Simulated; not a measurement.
**Se_F (−1) in a 54-atom cell of LiF (Fm-3m)**

One charge state (−1) of a substitutional impurity in LiF (Fm-3m), run in a cell of 54 host atoms with 1 F taken out and 1 Se put in.

Program: an electronic-structure code. Level of theory: plane-wave PAW DFT, PBEsol; relaxation and single points of a defect supercell at fixed charge in a uniform background. Results are calculated unless marked as measured.

## (1) Starting point

The cell holds 54 atoms: 27 Li, 26 F and 1 Se. Its edges and angles: a = 8.499 Å, b = 8.499 Å, c = 8.499 Å, α = 60.0°, β = 60.0°, γ = 60.0°. It derives from LiF (space group Fm-3m). Nearest the centre at fractional (0.500, 0.500, 0.500): Se28 at 0.00 Å, Li29 at 2.00 Å, Li35 at 2.00 Å, Li51 at 2.00 Å, Li47 at 2.00 Å, Li45 at 2.00 Å, Li33 at 2.00 Å, F12 at 2.83 Å. The cell carries charge −1.

The host's dielectric constants go in as inputs: 2.09 for the electrons alone, 9.46 with the ions, from a response run on this crystal (DFPT, PBEsol) at that run's own cell.

The cell's shortest repeat is 8.5 Å.

## (2) Geometry, PBEsol

Random displacements of about 0.05 Å break the site symmetry at the start, so that the relaxation can reach a distorted minimum if there is one. Forces are taken at one point at (¼, ¼, ¼). The cell holds 1 electron more than the neutral one, with a uniform background that keeps it neutral on the whole.

qm1.relax/input.yaml reads:

```yaml
crystal:
  lattice:
    - [0.0, 6.00988155, 6.00988155]
    - [6.00988155, 0.0, 6.00988155]
    - [6.00988155, 6.00988155, 0.0]
  atoms:
    - { symbol: Li, position: [0.0, 0.0, 0.0] }
    - { symbol: F, position: [0.16666667, 0.16666667, 0.16666667] }
    - { symbol: Li, position: [0.0, 0.0, 0.33333333] }
    - { symbol: F, position: [0.16666667, 0.16666667, 0.5] }
    - { symbol: Li, position: [0.0, 0.0, 0.66666667] }
    - { symbol: F, position: [0.16666667, 0.16666667, 0.83333333] }
    - { symbol: Li, position: [0.0, 0.33333333, 0.0] }
    - { symbol: F, position: [0.16666667, 0.5, 0.16666667] }
    - { symbol: Li, position: [0.0, 0.33333333, 0.33333333] }
    - { symbol: F, position: [0.16666667, 0.5, 0.5] }
    - { symbol: Li, position: [0.0, 0.33333333, 0.66666667] }
    - { symbol: F, position: [0.16666667, 0.5, 0.83333333] }
    - { symbol: Li, position: [0.0, 0.66666667, 0.0] }
    - { symbol: F, position: [0.16666667, 0.83333333, 0.16666667] }
    - { symbol: Li, position: [0.0, 0.66666667, 0.33333333] }
    - { symbol: F, position: [0.16666667, 0.83333333, 0.5] }
    - { symbol: Li, position: [0.0, 0.66666667, 0.66666667] }
    - { symbol: F, position: [0.16666667, 0.83333333, 0.83333333] }
    - { symbol: Li, position: [0.33333333, 0.0, 0.0] }
    - { symbol: F, position: [0.5, 0.16666667, 0.16666667] }
    - { symbol: Li, position: [0.33333333, 0.0, 0.33333333] }
    - { symbol: F, position: [0.5, 0.16666667, 0.5] }
    - { symbol: Li, position: [0.33333333, 0.0, 0.66666667] }
    - { symbol: F, position: [0.5, 0.16666667, 0.83333333] }
    - { symbol: Li, position: [0.33333333, 0.33333333, 0.0] }
    - { symbol: F, position: [0.5, 0.5, 0.16666667] }
    - { symbol: Li, position: [0.33333333, 0.33333333, 0.33333333] }
    - { symbol: Se, position: [0.5, 0.5, 0.5] }
    - { symbol: Li, position: [0.33333333, 0.33333333, 0.66666667] }
    - { symbol: F, position: [0.5, 0.5, 0.83333333] }
    - { symbol: Li, position: [0.33333333, 0.66666667, 0.0] }
    - { symbol: F, position: [0.5, 0.83333333, 0.16666667] }
    - { symbol: Li, position: [0.33333333, 0.66666667, 0.33333333] }
    - { symbol: F, position: [0.5, 0.83333333, 0.5] }
    - { symbol: Li, position: [0.33333333, 0.66666667, 0.66666667] }
    - { symbol: F, position: [0.5, 0.83333333, 0.83333333] }
    - { symbol: Li, position: [0.66666667, 0.0, 0.0] }
    - { symbol: F, position: [0.83333333, 0.16666667, 0.16666667] }
    - { symbol: Li, position: [0.66666667, 0.0, 0.33333333] }
    - { symbol: F, position: [0.83333333, 0.16666667, 0.5] }
    - { symbol: Li, position: [0.66666667, 0.0, 0.66666667] }
    - { symbol: F, position: [0.83333333, 0.16666667, 0.83333333] }
    - { symbol: Li, position: [0.66666667, 0.33333333, 0.0] }
    - { symbol: F, position: [0.83333333, 0.5, 0.16666667] }
    - { symbol: Li, position: [0.66666667, 0.33333333, 0.33333333] }
    - { symbol: F, position: [0.83333333, 0.5, 0.5] }
    - { symbol: Li, position: [0.66666667, 0.33333333, 0.66666667] }
    - { symbol: F, position: [0.83333333, 0.5, 0.83333333] }
    - { symbol: Li, position: [0.66666667, 0.66666667, 0.0] }
    - { symbol: F, position: [0.83333333, 0.83333333, 0.16666667] }
    - { symbol: Li, position: [0.66666667, 0.66666667, 0.33333333] }
    - { symbol: F, position: [0.83333333, 0.83333333, 0.5] }
    - { symbol: Li, position: [0.66666667, 0.66666667, 0.66666667] }
    - { symbol: F, position: [0.83333333, 0.83333333, 0.83333333] }
  host:
    repeats: [3, 3, 3]
    atoms:
      - { symbol: Li, position: [0.0, 0.0, 0.0] }
      - { symbol: F, position: [0.5, 0.5, 0.5] }
total_charge: -1
basis:
  ecutwfc: 420
  xc_grid: 2
hamiltonian:
  xc: pbesol
  pseudopotentials: { kind: paw, paw: { folder: soft_1 }, xc_functional: pbe }
kpoints:
  mp_grid: { grid: [1, 1, 1], shift: [0.25, 0.25, 0.25] }
scf:
  occupations: { method: fixed }
  max_iter: 100
output:
  forces: true
  charged_corrections:
    epsilon: 2.09
    static_epsilon: 9.46
    defect_position: [0.5, 0.5, 0.5]
relax:
  f_tol: 0.02
  max_steps: 80
  random_displacement: { amplitude: 0.05, seed: 8968 }
checkpoint:
  write: "../qm1.relax.run"
  compress: false
  write_wavefunctions: true
  write_every: 100000
```

Started as:

```
$ dft run input.yaml --threads 4 --pin off --max-ram 7536MiB --backend cpu --events-out ev --progress --plain --runs-dir out
```

Numbers of over 12 decimals in the logs are rounded to 6 here.

Output:

```text
[... repeated set-up lines and file paths are left out, and long positions are rounded to six places ...]
Engine: dft, aarch64-unknown-linux-gnu
Pseudopotentials: kind: paw
Pseudopotential: Li, paw, valence charge 3, recommended cutoff 420 eV (normal), soft_1/Li.paw
Pseudopotential: F, paw, valence charge 7, recommended cutoff 420 eV (normal), soft_1/F.paw
Pseudopotential: Se, paw, valence charge 16, recommended cutoff 420 eV (normal), soft_1/Se.paw
Functional definition: PBEsol
  exchange = pbesol_x
  correlation = pbesol_c
Crystal: 54 atoms, lattice volume = 434.138 Å³
Basis set: ecut = 420 eV, 8441 PW (Γ), exchange–correlation on 120×120×120 points (8 copies of the dense FFT grid, shifted against one another)
Bands: 194, of which v1, the nominal top of the filled ones, is band 140 counted from 1 (139 counted from 0)
Symmetry: 1 space group operations
k-points: 1
Non-local potential: Li, projectors of the file, l = 0: 3, l = 1: 2, l = 2: 1
Non-local potential: F, projectors of the file, l = 0: 2, l = 1: 2, l = 2: 1
Non-local potential: Se, projectors of the file, l = 0: 2, l = 1: 2, l = 2: 3, l = 3: 1
PAW form: soft (Blöchl's): semilocal exchange-correlation on the pseudo side does not see the compensation charge
PAW frozen core: F, regenerated for the run's functional, and the local potential with it (the file was generated under x = pbe(κ = 0.804, μ = 0.219515), c = pbe(β = 0.066725))
PAW frozen core: Se, regenerated for the run's functional, and the local potential with it (the file was generated under x = pbe(κ = 0.804, μ = 0.219515), c = pbe(β = 0.066725))
PAW one-centre angular grid: Li, 110 points (default); XC on 64 Gauss nodes
PAW one-centre angular grid: F, 110 points (default); XC on 64 Gauss nodes
PAW one-centre angular grid: Se, 590 points (default); XC on 64 Gauss nodes
Initial density: superposition of atomic densities (chi_scale 0.1, normalization cell, long waves kept (reshape's long-wave potential 0.41 eV rms))
Initial wavefunctions: pseudopotential atomic-orbital guess
Functional: x = pbesol(κ = 0.804, μ = 0.123457), c = pbesol(β = 0.046)
SCF iter   1: F=—  HF=-31807.753816 eV  |F-HF|=—  |Δ(HF+E_count)|=         —  Δρ=9.85e-2  dr2=6.46e1  ethr=3.10e-3  ⟨swp⟩=6.0  Hψ=667  notcnv=0  defer=50
preconditioner: auto → Resta (q_TF=auto, 2.536 Å⁻¹)  ε∞=2.9  [insulator: Δε(μ)=5.521 eV  Ē_g=18.798 eV  n_scr=112 (ndim 8)  ℏωp=26.2 eV  f_vac=0.000  ε∞_Penn≈2.9]
SCF iter   2: F=—  HF=-31791.114749 eV  |F-HF|=—  |Δ(HF+E_count)|=    1.66e1  Δρ=4.45e-2  dr2=1.32e1  ethr=3.10e-3  ⟨swp⟩=4.0  Hψ=356  notcnv=0  defer=50
SCF iter   3: F=—  HF=-31787.332845 eV  |F-HF|=—  |Δ(HF+E_count)|=    3.78e0  Δρ=1.96e-2  dr2=2.47e0  ethr=3.10e-3  ⟨swp⟩=4.0  Hψ=505  notcnv=0  defer=50
SCF iter   4: F=—  HF=-31786.544309 eV  |F-HF|=—  |Δ(HF+E_count)|=   7.89e-1  Δρ=5.87e-3  dr2=1.49e-1  ethr=8.83e-4  ⟨swp⟩=4.0  Hψ=331  notcnv=0  defer=52
SCF iter   5: F=—  HF=-31786.534419 eV  |F-HF|=—  |Δ(HF+E_count)|=   9.89e-3  Δρ=2.54e-3  dr2=1.64e-2  ethr=5.31e-5  ⟨swp⟩=3.0  Hψ=324  notcnv=0  defer=52
SCF iter   6: F=—  HF=-31786.525837 eV  |F-HF|=—  |Δ(HF+E_count)|=   8.58e-3  Δρ=6.98e-4  dr2=1.52e-3  ethr=5.86e-6  ⟨swp⟩=2.0  Hψ=269  notcnv=0  defer=52
SCF iter   7: F=—  HF=-31786.526127 eV  |F-HF|=—  |Δ(HF+E_count)|=   2.89e-4  Δρ=3.43e-4  dr2=3.35e-4  ethr=5.42e-7  ⟨swp⟩=2.0  Hψ=241  notcnv=0  defer=52
SCF iter   8: F=—  HF=-31786.526097 eV  |F-HF|=—  |Δ(HF+E_count)|=   2.93e-5  Δρ=9.56e-5  dr2=3.51e-5  ethr=1.20e-7  ⟨swp⟩=2.0  Hψ=267  notcnv=0  defer=52
SCF iter   9: F=-31786.526087 eV  HF=-31786.526087 eV  |F-HF|=8.01e-8  |Δ(HF+E_count)|=   1.01e-5  Δρ=2.47e-5  dr2=2.29e-6  ethr=3.57e-9  ⟨swp⟩=4.0  Hψ=596  notcnv=0
SCF 1 converged in 9 iterations: F = -31786.526087 eV  dr2 = 2.29e-6
  greatest PAW one-centre occupation: 1.000 electrons in one spin orbital (limit 2), on the Li atom at site 50 (counted from 0), in its partial waves of l = 0
relax step   1: F+E_penalty+E_count = -31786.52608744 eV  Δ(F+E_penalty+E_count) = +0.000e0 eV  max|allowed force component| = 3.234e0 eV/Å  Δτ_max = 0.0000 Å  (9 SCF iters, dr2 threshold 1.00e-5 eV, accepted)
[... the SCF cycles and remarks between the steps are left out from here to the last step ...]
relax step   2: F+E_penalty+E_count = -31788.29725528 eV  Δ(F+E_penalty+E_count) = -1.771e0 eV  max|allowed force component| = 1.817e0 eV/Å  Δτ_max = 0.1035 Å  (6 SCF iters, dr2 threshold 1.00e-4 eV, accepted)
relax step   3: F+E_penalty+E_count = -31789.17923751 eV  Δ(F+E_penalty+E_count) = -8.820e-1 eV  max|allowed force component| = 1.399e-1 eV/Å  Δτ_max = 0.1669 Å  (6 SCF iters, dr2 threshold 1.00e-4 eV, accepted)
relax step   4: F+E_penalty+E_count = -31789.20047730 eV  Δ(F+E_penalty+E_count) = -2.124e-2 eV  max|allowed force component| = 2.379e-2 eV/Å  Δτ_max = 0.0281 Å  (5 SCF iters, dr2 threshold 1.22e-6 eV, accepted)
relax step   5: F+E_penalty+E_count = -31789.19891517 eV  Δ(F+E_penalty+E_count) = +1.562e-3 eV  max|allowed force component| = 3.885e-2 eV/Å  Δτ_max = 0.0300 Å  (6 SCF iters, rejected (line search))
relax step   6: F+E_penalty+E_count = -31789.19880849 eV  Δ(F+E_penalty+E_count) = +1.669e-3 eV  max|allowed force component| = 3.530e-2 eV/Å  Δτ_max = 0.0139 Å  (6 SCF iters, rejected (line search))
SCF iter   1: F=—  HF=-31789.200735 eV  |F-HF|=—  |Δ(HF+E_count)|=         —  Δρ=1.01e-3  dr2=2.16e-3  ethr=6.82e-6  ⟨swp⟩=5.0  Hψ=359  notcnv=0  defer=52
SCF iter   2: F=—  HF=-31789.200739 eV  |F-HF|=—  |Δ(HF+E_count)|=   3.26e-6  Δρ=5.05e-4  dr2=5.79e-4  ethr=7.71e-7  ⟨swp⟩=2.0  Hψ=315  notcnv=0  defer=51
SCF iter   3: F=—  HF=-31789.200804 eV  |F-HF|=—  |Δ(HF+E_count)|=   6.52e-5  Δρ=1.15e-4  dr2=4.25e-5  ethr=2.07e-7  ⟨swp⟩=2.0  Hψ=283  notcnv=0  defer=47
SCF iter   4: F=—  HF=-31789.201209 eV  |F-HF|=—  |Δ(HF+E_count)|=   4.06e-4  Δρ=5.69e-5  dr2=7.51e-6  ethr=1.52e-8  ⟨swp⟩=2.0  Hψ=256  notcnv=0  defer=46
SCF iter   5: F=—  HF=-31789.201208 eV  |F-HF|=—  |Δ(HF+E_count)|=   1.43e-6  Δρ=1.10e-5  dr2=3.42e-7  ethr=2.68e-9  ⟨swp⟩=2.0  Hψ=251  notcnv=0  defer=46
SCF iter   6: F=-31789.201208 eV  HF=-31789.201208 eV  |F-HF|=1.59e-8  |Δ(HF+E_count)|=   1.26e-7  Δρ=4.20e-6  dr2=4.52e-8  ethr=3.57e-11  ⟨swp⟩=4.0  Hψ=480  notcnv=0
SCF 7 converged in 6 iterations: F = -31789.201208 eV  dr2 = 4.52e-8
relax step   7: F+E_penalty+E_count = -31789.20120798 eV  Δ(F+E_penalty+E_count) = -7.307e-4 eV  max|allowed force component| = 4.426e-3 eV/Å  Δτ_max = 0.0070 Å  (6 SCF iters, accepted)
NSCF: frozen V_eff on 1 k-points
the band table was solved once a step of the walk had ended and its energy, with any forces and stress, was formed, with the checks that follow a solve (919 applications of the Hamiltonian). They found nothing against the state; [...]
SCF converged after 6 iterations
Free energy (F): -31789.201208 eV
Harris-Foulkes:  -31789.201208 eV  (|F-HF|=1.59e-8)
Internal energy: -31789.201208 eV  (E = F + TS)
E sigma→0 (E₀):  -31789.201208 eV
Fermi energy:    5.699272 eV
--- Per-component energies (eV) ---
  E_band       = -3374.781746
  E_kinetic    = 5772.080597
  E_local      = -19299.025053  (includes V_loc(G=0)·N_el)
  E_nonlocal   = 1404.745271
  E_hartree    = 7143.295978
  E_xc         = -2342.079537
  E_vxc        = -3007.305541  (∫ρ·V_xc dr)
  E_paw        = -7855.350807  (= ΣΔE_a)
  E_vpaw       = -2531.891473  (= ΣTr[D̂ρ^β])
  E_aug_tail   = 0.024544  (compensation charges beyond the density's cutoff)
  E_ewald      = -16615.004163
  E_core_change = 2.111961  (= ΣΔE_core)
  E_smearing   = -0.000000  (= −TS)
  E_closure    = 0.000000  (closes the sum)
  E_deformation_potential = -16.316294  (in the stress; not in F)
  Σ components = -31789.201208   (vs F -31789.201208, Δ=0.00e0)
--- Forces (eV/Å), atoms counted from 1 ---
  atom   1  Li     0.00029847     0.00022817     0.00023973
  atom   2  F     -0.00000473    -0.00022008    -0.00006919
  [... 7 atoms left out ...]
  atom  10  F     -0.00031254     0.00354125     0.00357678
  [... 13 atoms left out ...]
  atom  24  F      0.00004436    -0.00404531     0.00360502
  [... 3 atoms left out ...]
  atom  28  Se     0.00080093     0.00058020     0.00006228
  atom  29  Li    -0.00136890     0.00039964    -0.00309496
  [... 2 atoms left out ...]
  atom  32  F     -0.00027433     0.00382459    -0.00407131
  atom  33  Li    -0.00118764    -0.00267061     0.00003310
  [... 1 atom left out ...]
  atom  35  Li     0.00285579    -0.00083185    -0.00047979
  [... 9 atoms left out ...]
  atom  45  Li    -0.00253299    -0.00023160     0.00086147
  [... 1 atom left out ...]
  atom  47  Li    -0.00125340     0.00296305    -0.00018760
  [... 3 atoms left out ...]
  atom  51  Li    -0.00073985    -0.00110374     0.00257462
  [... 3 atoms left out ...]
  max |Σ_I F_I| component: 1.04e-5 eV/Å
--- Charged-cell corrections in eV (Makov–Payne, q = -1.000 e, ε = 9.460) ---
  F (periodic)     = -31789.201208  (uncorrected; the corrections below are reported, never added to it)
  E_corr1          = +0.290309  (monopole, q²α_M/2εL)
  F Makov-Payne    = -31788.910899  (F + E_corr1; no measured alignment; for a localised charge, not one spread in a band: unchecked)
  no potential alignment in this run, which stands beside a crystal: run the host's input off dft write-host-input, and read the two finished runs by dft place-levels (neither reads a slab, a wire or a sheet, whose cell leaves a vacuum)
--- Band table (eV) ---
  k-point 0: bands = ["-38.9398", "-38.8594", "-38.8467", "-38.8331", [... 186 left out ...] "18.9511", "18.9596", "18.9603", "19.0812"]
--- Relaxed structure (7 steps of the walk, 5 accepted, 0 SCFs on fresh bases) ---
  F+E_penalty+E_count = -31789.20120798 eV   max|allowed force component| = 4.426e-3 eV/Å
  atoms:
    - { symbol: Li, position: [0.000460, 0.000158, -0.001041] }
    - { symbol: F, position: [0.166404, 0.166193, 0.165042] }
    [... 7 atoms left out ...]
    - { symbol: F, position: [0.150978, 0.500263, 0.499186] }
    [... 13 atoms left out ...]
    - { symbol: F, position: [0.500402, 0.151060, 0.848337] }
    [... 3 atoms left out ...]
    - { symbol: Se, position: [0.500505, 0.500112, 0.498812] }
    - { symbol: Li, position: [0.316121, 0.317005, 0.683677] }
    [... 2 atoms left out ...]
    - { symbol: F, position: [0.500302, 0.849540, 0.149819] }
    - { symbol: Li, position: [0.316392, 0.684907, 0.315477] }
    [... 1 atom left out ...]
    - { symbol: Li, position: [0.316794, 0.683875, 0.682657] }
    [... 9 atoms left out ...]
    - { symbol: Li, position: [0.684576, 0.315992, 0.315529] }
    [... 1 atom left out ...]
    - { symbol: Li, position: [0.683773, 0.316259, 0.683096] }
    [... 3 atoms left out ...]
    - { symbol: Li, position: [0.684397, 0.683735, 0.315240] }
    [... 3 atoms left out ...]
```

Run time: 25 s. Hardware: 4 threads of Arm Neoverse V1, shared host; peak memory 0.84 GiB; 93 s of CPU time.

Step by step:

```
step  energy less that of the first step (eV)  largest force component (eV/Å)
   1                                   0.0000                          3.2345
   2                                  -1.7712                          1.8175
   3                                  -2.6532                          0.1399
   4                                  -2.6744                          0.0238
   5                                  -2.6728                          0.0389
   6                                  -2.6727                          0.0353
   7                                  -2.6751                          0.0044
```

Relaxation steps 5, 6 were tried and not accepted.

The atoms that moved most (Å, from the sites as typed, ahead of the random displacement, the mean shift of all atoms taken out):

```
atom      dx      dy      dz  length
Li45  -0.207   0.004   0.000   0.207
Li33   0.007  -0.206   0.004   0.206
Li29   0.008   0.002  -0.205   0.206
Li51  -0.002   0.001   0.205   0.205
Li47   0.001   0.205  -0.004   0.205
Li35   0.204   0.000   0.000   0.204
 F26  -0.097  -0.096   0.000   0.137
 F22  -0.098   0.000  -0.096   0.137
```

The largest force component ends at 0.0044 eV/Å, within the tolerance of 0.02 eV/Å. The energy fell by 2.68 eV, counted from the randomly displaced start.

Neighbours of Se28 at the end:

```
atom  distance (Å)
Li45         2.208
Li33         2.208
Li29         2.209
Li51         2.209
Li47         2.209
Li35         2.209
 F44         2.968
 F26         2.968
 F40         2.968
 F32         2.968
 F22         2.968
 F10         2.968
 F16         2.969
 F24         2.969
 F12         2.969
 F46         2.969
```

(Continued in part 2 of 2.)

[Logs are printed without paths, hosts, clocks, repeated set-up lines and the standing remarks that a program may print on its own settings, such as how far it seeks lower states.]

[Hosts, paths, dates, database ids (printed as entryN), source tags and the programs' standing remarks are cut or masked in the printed files.]

[A defect's name tells the site on which it was built; relaxed atoms can leave that site.]

[For some hosts the program warned that the k-mesh of the response run may be too coarse for force constants and the static dielectric constant; such warnings are not shown here.]
